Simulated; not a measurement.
# Pr3In: unfolded bands, part 2 of 2

How much of the parent's band structure survives the superstructure in Pr3In? Spin–orbit coupling is left out of the bands unless a step names it.

DFT, LDA+U, plane-wave PAW, default files, scalar-relativistic.

So far: The structure; Unfolding onto the small cell.

In doubt: a part-filled 4f shell, where there is one, can sit in one of many states, so energies may not be the lowest and differences between runs may mislead.

### 2. Unfolding onto the small cell (continued)

Peaks of A(k,E) at the labelled points: for each region the eleven nearest the zero at most, each over 6 % of that point's highest, and the highest may be left out; weight and spread sum the levels within three half widths or 0.3 eV, so near peaks share levels. Peaks of the spectral function:

```tsv
point	weight on	E (eV)	A (1/eV)	weight near the peak	rms spread of levels (eV)
Γ	total	-6.2	1.844	1.27	0.068
Γ	total	-4.08	2.322	1.433	0.015
Γ	total	-3	0.495	0.389	0.175
Γ	total	-2.68	0.487	0.389	0.175
Γ	total	-1.12	1.137	1.12	0.231
Γ	total	-0.68	0.961	1.12	0.231
X	total	-6.18	0.385	0.243	0.068
X	total	-4.22	2.146	1.522	0.083
X	total	-3	0.663	0.537	0.175
X	total	-2.68	0.654	0.537	0.175
X	total	-1.12	2.834	2.96	0.224
X	total	-0.78	2.477	2.96	0.224
X	total	1.36	2.463	2.294	0.2
U	total	-5.4	0.457	0.29	0.095
U	total	-4.2	2.224	1.508	0.067
U	total	-1.22	2.011	1.878	0.25
U	total	-0.56	1.442	1.371	0.266
U	total	-0.14	1.445	1.432	0.268
U	total	0.52	0.682	0.504	0.295
U	total	1.18	1.011	1.485	0.221
K	total	-5.4	0.457	0.29	0.095
K	total	-4.2	2.224	1.508	0.067
K	total	-1.22	2.011	1.878	0.25
K	total	-0.56	1.442	1.371	0.266
K	total	-0.14	1.445	1.432	0.268
K	total	0.52	0.682	0.504	0.295
K	total	1.18	1.011	1.485	0.221
L	total	-5.52	0.812	0.5	0.05
L	total	-4.18	2.023	1.5	0.117
L	total	-1.54	1.442	1.5	0.236
L	total	-1.08	1.467	1.5	0.236
L	total	0.3	2.205	1.5	0.084
L	total	1.1	1.632	1.75	0.244
W	total	-5	0.502	0.303	0.118
W	total	-4.2	2.271	1.497	0.061
W	total	-2.74	0.424	0.271	0.133
W	total	-0.9	2.153	2.035	0.197
W	total	0.5	1.05	0.821	0.187
W	total	0.86	1.242	1.841	0.351
W	total	1.32	2.193	2.502	0.317
```

The DOS has structure finer than the step of the table below, so its rows give means over 1 eV, whole bins alone (the curve runs from -21.0 to 1.07 eV). Peaks (eV: height): total -18.1: 21.5, -13.7: 100, -4.1: 22.0; Pr 5d -1.2: 4.27, -0.9: 4.66, 0.3: 3.93, 1.0: 4.46; Pr 4f -4.1: 21.5; In 5p -2.0: 0.736, -1.3: 1.14, -0.9: 1.05, -0.6: 1.03; Pr 6s -5.2: 0.490, -2.3: 0.679, -2.0: 0.716, -1.3: 0.456.

* holds the states left over by the projection beside any projected weight of its own. DOS against E, zero at the Fermi level; means over each step; 7 of 9 lines; values in states/eV/cell:

```tsv
E (eV)	total	Pr 5d	Pr 4f	In 5p	Pr 6s	In 5s	Pr 6p*
-20	0.0225	3.0e-4	0	0	2.6e-4	0	0
-19	4.91	0.112	0.00791	0.0423	0.0466	0.00552	0
-18	10.3	0.174	0.0130	0.0533	0.0604	0.00675	0
-17	2.79	0.0191	0.00282	0.00285	0.00303	1.4e-4	0
-16	0	0	0	0	0	0	0
-15	0	0	0	0	0	0	0
-14	10.00	0.0296	0.00325	1.5e-4	0.00597	2.5e-5	0.0176
-13	0	0	0	0	0	0	0
-12	0	0	0	0	0	0	0
-11	0	0	0	0	0	0	0
-10	0	0	0	0	0	0	0
-9	0	0	0	0	0	0	0
-8	0	0	0	0	0	0	0
-7	0	0	0	0	0	0	0
-6	0.307	0.0485	0.00737	0.00455	0.121	0.120	0.00575
-5	1.69	0.510	0.111	0.0159	0.205	0.803	0.0467
-4	6.00	0.0458	5.83	0.00694	0.0305	0.0495	0.0410
-3	0.181	0.0888	0.00178	0.0362	0.0484	0.00246	0.00376
-2	2.49	1.27	0.0206	0.599	0.499	0.0268	0.0675
-1	5.19	3.76	0.0873	0.924	0.253	0.0275	0.126
0	4.36	3.50	0.164	0.455	0.125	0.0137	0.0967
```

Simulated valence spectra by photon energy, shown to 13 eV, since a deeper line would dwarf them at some energies; the 100 % can be that line's tail at the edge; this run's widths, added to any smearing of the DOS itself: Gaussian 0.45 eV, Lorentzian 0.05 eV plus 0.03 an eV of depth. Table of intensity by binding energy, zero at the Fermi level; values in % of the maximum within 13 eV:

```tsv
binding energy (eV)	21.2 eV	40.8 eV	1486.7 eV	8047.8 eV
-1.0	0.740	0.432	0.525	1.47
-0.5	2.44	0.996	1.08	2.63
0.0	45.8	14.8	14.4	29.6
0.5	89.5	28.3	27.7	59.7
1.0	97.2	30.3	30.4	70.3
1.5	61.8	19.2	20.4	55.7
2.0	31.7	10.1	11.9	41.1
2.5	16.7	5.98	7.05	23.7
3.0	3.41	2.71	3.01	5.76
3.5	4.17	8.04	8.31	6.10
4.0	35.9	79.7	79.8	30.6
4.5	21.3	44.7	45.5	27.8
5.0	15.0	10.0	15.8	87.1
5.5	10.1	6.08	10.6	65.8
6.0	2.09	1.88	3.25	18.5
6.5	0.635	1.06	1.58	5.91
7.0	0.343	0.891	1.32	4.11
7.5	0.233	0.864	1.31	3.87
8.0	0.172	0.900	1.39	3.99
8.5	0.134	0.985	1.54	4.29
9.0	0.108	1.12	1.78	4.75
9.5	0.0898	1.32	2.11	5.39
10.0	0.0758	1.62	2.60	6.25
10.5	0.0650	2.06	3.32	7.45
11.0	0.0565	2.77	4.47	9.17
11.5	-	4.00	6.45	11.9
12.0	-	6.45	10.4	16.8
12.5	-	12.6	20.4	27.9
```

Maxima picked by a test of local sharpness, so broad peaks and shoulders can be missing; peaks within 0.45 eV of a curve's cut are left out. Valence peaks, by row:

```tsv
photon energy (eV)	binding energy (eV)	height (% of the maximum within 13 eV)	main shell	its share (%)
21.2	5.15	16.75	Pr 5d	87.86
21.2	4.15	44.65	Pr 4f	94.55
21.2	0.85	100	Pr 5d	94.43
40.8	18.2	105.4	Pr 5p	97.86
40.8	13.7	224.4	In 4d	99.38
40.8	4.15	100	Pr 4f	98.86
40.8	0.85	31.29	Pr 5d	91.83
1487	18.2	181	Pr 5p	98.34
1487	13.7	360.5	In 4d	99.4
1487	5.15	16.62	In 5s	43.81
1487	4.15	100	Pr 4f	97.89
1487	0.85	31.1	Pr 5d	82
8048	18.2	1344	Pr 5p	99.55
8048	13.7	374	In 4d	96.05
8048	5.15	100	In 5s	82.76
8048	4.15	35.77	Pr 4f	62.42
8048	0.95	70.54	Pr 5d	62.06
```

The spectra weight each projected shell by its atomic cross section (Dirac–Hartree–Slater) and angular factor, for linear light with the analyser at 10° from the polarisation. Broadening, on top of any smearing of the DOS itself: a Gaussian of 0.45 eV and a Lorentzian of 0.05 eV plus 0.03 times the binding energy (full widths), Fermi edge at 20 K. Curves are cut 10 eV under the photon energy, above any shell that the free atom's threshold puts out of reach, or at the lower edge of the window: 11.2 eV at 21.2 eV, 21.1 eV at 40.8 eV, 21.1 eV at 1486.7 eV and 21.1 eV at 8047.8 eV. A star in tables and legends marks shells that hold the states left over by the projection (0.1 % of the filled ones), a stand-in for orbitals that the files don't project on. Dipole terms alone, which is rough above 3 keV; no background, satellites or final-state effects.

How the area divides among the shells (%):

```tsv
shell	21.2 eV	40.8 eV	1486.7 eV	8047.8 eV
Pr 5p	0.0	37.5	42.5	81.7
Pr 5d	80.8	9.8	5.7	2.5
Pr 4f	14.4	12.9	8.4	0.5
In 5s	0.0	0.2	0.9	2.6
In 5p	4.5	0.3	0.7	1.0
In 4d	0.0	39.2	41.3	10.6
```

States with weight above 0.08 nearest the zero at Γ of the zone, within the window kept, -6.3 to 1.4 eV (levels that the program groups as degenerate share a row):

```tsv
E (eV)	weight, total	spin
-6.26	0.65	up
-6.13	0.62	down
-4.08	1.42	up
-3.01	0.19	up
-2.66	0.20	down
-1.18	0.15	up
-1.12	0.44	up
-0.83	0.13	down
-0.64	0.40	down
1.23	0.52	up
```

States with weight above 0.08 nearest the zero at X of the zone, within the window kept, -6.3 to 1.4 eV (levels that the program groups as degenerate share a row):

```tsv
E (eV)	weight, total	spin
-6.13	0.12	down
-4.25	1.00	up
-4.08	0.53	up
-3.01	0.27	up
-2.66	0.27	down
-1.18	0.62	up
-1.12	0.85	up
-0.83	0.62	down
-0.64	0.87	down
1.23	0.83	up
```

States with weight above 0.08 nearest the zero at U of the zone, within the window kept, -6.3 to 1.4 eV (levels that the program groups as degenerate share a row):

```tsv
E (eV)	weight, total	spin
-1.44	0.52	up
-1.19	0.56	down
-1.19	0.09	down
-1.19	0.16	up
-0.86	0.20	down
-0.56	0.57	up
-0.13	0.58	down
0.14	0.24	up
0.56	0.19	down
1.14	0.32	up
```

States with weight above 0.08 nearest the zero at K of the zone, within the window kept, -6.3 to 1.4 eV (levels that the program groups as degenerate share a row):

```tsv
E (eV)	weight, total	spin
-1.44	0.52	up
-1.19	0.56	down
-1.19	0.09	down
-1.19	0.16	up
-0.86	0.20	down
-0.56	0.57	up
-0.13	0.58	down
0.14	0.24	up
0.56	0.19	down
1.14	0.32	up
```

At the Fermi level the DOS is 4.56 states/eV a cell, and on the broadened curves Pr 5d holds 80 % of the total there.

### 3. Outcome

| Property | Result |
| --- | --- |
| least gap of the main run, on its meshes and path | under 0.05 eV or none |
| weight of the stored levels near the edges (6 eV each way at most) held by levels of under half a state | 70 %, in 17.7 levels a point |
| strongest listed peak within 13 eV of the zero, at 1486.7 eV | 4.2 eV binding, mostly Pr 4f |
| strongest listed peak within 13 eV of the zero, at 21.2 eV | 0.8 eV binding, mostly Pr 5d |
| Pr 4f centre of the filled part | -4.15 eV (2.0 states an atom) |

**Reading.** In Pr3In, 7 % of the unfolded weight of the stored levels near the edges (6 eV each way at most) lies in levels of weight 0.8 or more, which follow one band of the small cell, and 70 % in levels under 0.5; close or degenerate levels can share a band's weight without a visible splitting, and the cell has no clear gap on its mesh. At 21.2 eV the valence spectrum has its highest listed peaks within 10.8 eV at 0.8 eV (Pr 5d) and 4.2 eV (Pr 4f). At 1486.7 eV the valence spectrum has its highest listed peaks within 13 eV at 0.8 eV (Pr 5d) and 4.2 eV (Pr 4f), and the deeper In 4d line at 13.7 eV is higher still (without the spin–orbit splitting that a measurement shows). The shell named is the one with most of the intensity, cross sections included, not always the one with most states there. The state is magnetic, reached from one typed start; no other magnetic start was tried. Band theory can't give the multiplets or the screened and unscreened peaks that open f shells show in photoemission, so the f part is a rough guide. Spin–orbit coupling is left out, which matters for the heavy atoms here. The small cell is a construct: the lattice that results if the sites told apart by the superstructure are taken as alike. No such crystal need exist. Point labels of the unfolded spectra are those of the small cell's ideal zone; band tables of other cells use their own zones, and a strained cell shifts the points a little. In an ordered cell, fractional weights come from the new period, which folds the small cell's bands onto each other and mixes them.

Run time: 4.7 min on 2 threads of Arm Neoverse V1, shared host (SCF, states at listed k-points, bands and DOS, LDA+U, spin-polarised, Pr3In, 4 atoms, k-mesh 8×8×8, cutoff 420 eV, dense mesh 10×10×10).

[Logs are printed without paths, hosts, clocks, repeated set-up lines and the standing remarks that a program may print on its own settings, such as how far it seeks lower states.]

[Hosts, paths, dates, database ids (printed as entryN), source tags and the programs' standing remarks are cut or masked in the printed files.]

[Maps of the electrostatic potential energy from the program leave out the sawtooth potential of an applied field or a dipole correction, so their vacuum need not be flat; work functions include it.]
